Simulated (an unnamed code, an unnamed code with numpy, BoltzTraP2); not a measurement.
# Rb2Te: band edges, effective masses and transport, part 2 of 2

How do electrons and holes move in Rb2Te? Find the band edges, their curvature and the transport coefficients against doping.

unnamed code; DFT LDA, scalar-relativistic, plane waves, PAW.

So far, gap on the ground-state mesh (eV): step 2 (a first look on a coarse mesh) 1.65; step 3 (relaxing the structure) 1.80; step 5 (tight relaxation) 1.81; step 7 (effective masses) 1.81.

## 8. Transport from the interpolated bands (continued)

Mean of the diagonal. The Seebeck coefficient by p-type doping:

```csv
p-type doping (cm^-3),300 K (μV/K),600 K (μV/K),900 K (μV/K)
1.0e17,1015,1069,1042
1.0e18,816,871,894
3.0e18,722,776,800
1.0e19,618,672,697
3.0e19,523,578,602
1.0e20,419,474,498
3.0e20,325,379,403
1.0e21,221,275,299
```

The density of states has structure finer than the step of the table below, so its rows give means over 0.1 eV, whole bins alone (the curve runs from -1.5 to 3.3 eV). Peaks (eV: height): -0.66: 12.0, -0.22: 18.1.

The density of states by energy, zero at the valence-band maximum; means over each step:

```csv
energy (eV),density of states (states/eV/cell)
-1.1,0
-1.0,0.00795
-0.9,1.06
-0.8,2.59
-0.7,7.25
-0.6,7.02
-0.5,2.02
-0.4,2.58
-0.3,6.24
-0.2,13.7
-0.1,12.4
0.0,5.17
0.1,0
0.2,0
0.3,0
0.4,0
0.5,0
0.6,0
0.7,0
0.8,0
0.9,0
1.0,0
1.1,0
1.2,0
1.3,0
1.4,0
1.5,0
1.6,0
1.7,0
1.8,0.00820
1.9,0.0450
2.0,0.0700
2.1,0.0958
2.2,0.114
2.3,0.139
2.4,0.162
2.5,0.186
2.6,0.220
2.7,0.250
2.8,0.529
2.9,1.65
3.0,2.67
3.1,2.67
3.2,2.89
```

Settings: bands on 12×12×12 points, 491 star functions (5 a point), sums on 77×77×77; no shift of the gap.

The thermal density-of-states mass of electrons, 0.28 mₑ, agrees with 0.28 mₑ from the curvature and the valley count.

## 9. BoltzTraP2

A public code on the same bands checks the own sums.

This step: DFT LDA, scalar-relativistic, plane waves, PAW; rigid bands, constant relaxation time (BoltzTraP2 26.3.1).

On the command line:

```console
> btp2 -vv -n 2 interpolate -m 5 -e -0.1 -E 0.1 boltztrap.boltztrap
> btp2 -vv -n 2 integrate interpolation.bt2 300:1000:300
```

The job ended after 3.9 s (2 threads of Arm Neoverse V1, shared host; peak memory 0.53 GiB).

Resolved: 1.6 or more steps of the interpolation mesh to the thermal or Fermi wavevector, and some 400 points in the thermal shell; interpolated between the rows of .condtens and .halltens to the stated doping; x, y and z agree. Transport, by row:

```csv
T (K),"doping (cm^-3, + holes)",mu - E_VBM (eV),S x (uV/K),sigma/tau x (1/(Ω m s)),kappa_e/tau x (W/(m K s)),"R_H xyz, B along z (cm³/C)",resolved by the mesh
300,-1.00e21,2.779,-26.8,5.82e19,4.29e14,-0.00615,yes
300,-3.00e20,2.315,-15.5,2.18e19,1.79e14,-0.022,no
300,-1.00e20,2.066,-39.5,8.42e18,6.56e13,-0.0649,no
300,-3.00e19,1.925,-88.1,2.90e18,1.78e13,-0.201,no
300,-1.00e19,1.856,-150.6,9.40e17,6.06e12,-0.639,no
300,-1.00e18,1.775,-327.5,9.61e16,5.63e11,-6.36,no
300,1.00e18,0.1936,815,5.28e15,2.07e10,8.62,yes
300,1.00e19,0.134,616.6,5.28e16,2.09e11,0.862,yes
300,3.00e19,0.1055,522,1.58e17,6.26e11,0.287,yes
300,1.00e20,0.0739,418.3,5.26e17,2.09e12,0.0864,yes
300,3.00e20,0.0442,323.8,1.57e18,6.32e12,0.0289,yes
300,1.00e21,0.0085,220.7,5.13e18,2.16e13,0.00886,yes
600,-1.00e21,2.745,-32.5,5.58e19,9.02e14,-0.00644,yes
600,-3.00e20,2.31,-41,2.27e19,3.26e14,-0.0209,yes
600,-1.00e20,2.058,-78.6,8.59e18,1.14e14,-0.0627,no
600,-3.00e19,1.905,-148.7,2.76e18,3.27e13,-0.207,no
600,-1.00e19,1.819,-231.1,9.32e17,1.06e13,-0.625,yes
600,-1.00e18,1.685,-422.3,9.37e16,1.05e12,-6.28,yes
600,1.00e18,0.4281,870.2,4.46e15,3.03e10,9.72,yes
600,1.00e19,0.309,671.9,4.46e16,3.05e11,0.972,yes
600,3.00e19,0.2521,577.2,1.34e17,9.16e11,0.324,yes
600,1.00e20,0.1894,473.4,4.45e17,3.06e12,0.0974,yes
600,3.00e20,0.1314,378.7,1.33e18,9.20e12,0.0325,yes
600,1.00e21,0.0649,275,4.37e18,3.09e13,0.00986,yes
900,-1.00e21,2.704,-47.5,5.39e19,1.30e15,-0.00664,yes
900,-3.00e20,2.3,-62.2,2.25e19,4.66e14,-0.0209,yes
900,-1.00e20,2.042,-112.2,8.42e18,1.59e14,-0.0628,yes
900,-3.00e19,1.873,-193.7,2.67e18,4.60e13,-0.208,yes
900,-1.00e19,1.763,-281.1,9.03e17,1.50e13,-0.625,yes
900,-1.00e18,1.574,-475.8,9.09e16,1.49e12,-6.26,yes
900,1.00e18,0.6758,894.3,3.92e15,3.53e10,9.53,yes
900,1.00e19,0.4971,696.3,3.92e16,3.20e11,0.956,yes
900,3.00e19,0.4118,601.6,1.18e17,9.60e11,0.319,yes
900,1.00e20,0.318,497.8,3.92e17,3.20e12,0.0956,yes
900,3.00e20,0.2316,403,1.17e18,9.61e12,0.0319,yes
900,1.00e21,0.134,298.8,3.85e18,3.21e13,0.00954,yes
```

Where its mesh resolves the carriers it lies within 13 µV/K of the own sums, in the mean over directions.

## 10. Results

- gap: 1.807 eV, indirect
- valence-band maximum: X
- conduction-band minimum: Γ
- electron masses (mₑ): 0.277, 0.277, 0.277
- hole valleys: 3
- hole masses along [100], from the top branch down (mₑ): 2.95, 2.95
- hole masses along [111], from the top branch down (mₑ): 5.01, 1.18
- Seebeck coefficient at 300 K, n-type 1e19 cm⁻³ (x, y, z): -150, -150, -150 µV/K
- Seebeck coefficient at 300 K, p-type 1e19 cm⁻³ (x, y, z): 618, 618, 618 µV/K

Rb2Te has an indirect gap of 1.81 eV at this level, from X to Γ, with conductivity masses of 0.28 mₑ (from the curvature) for electrons and 5.3 mₑ (thermal average) for holes. The conduction valley is nearly isotropic. The valence top is 2-fold degenerate, so holes have several branches whose masses depend on direction. At 1e20 cm⁻³ and 300 K the power factor over τ is larger for holes, by a factor of 6.3; equal relaxation times are assumed, which favours heavy bands. BoltzTraP2 and the finer own interpolation differ by 0 µV/K in the median over 28 shared points, 13 at most. Between 1e17 and 1e18 cm⁻³ the Seebeck coefficient of holes falls by 198 µV/K, the (k/e) ln 10 = 198 µV/K a decade of a non-degenerate gas. At 300 K and 1e18 cm⁻³ the holes give a Lorenz number of 1.29e-8 V²/K², against 1.86e-8 for one parabolic band: bands that are flat along one direction or narrow against kT pull it down (1.49e-8 in two dimensions). Holes this heavy tend to trap themselves as small polarons, for which band transport fails. Semilocal functionals usually give gaps that are too small, and light masses that are too light along with them. Spin–orbit coupling is left out, which can shift and split bands of the heavier elements.

[Launcher and loader lines and one remark on files are left out of these logs.]

[Logs are printed without paths, hosts, clocks, repeated set-up lines and the standing remarks that a program may print on its own settings, such as how far it seeks lower states.]

[Hosts, paths, dates, database ids (printed as entryN), source tags and the programs' standing remarks are cut or masked in the printed files.]
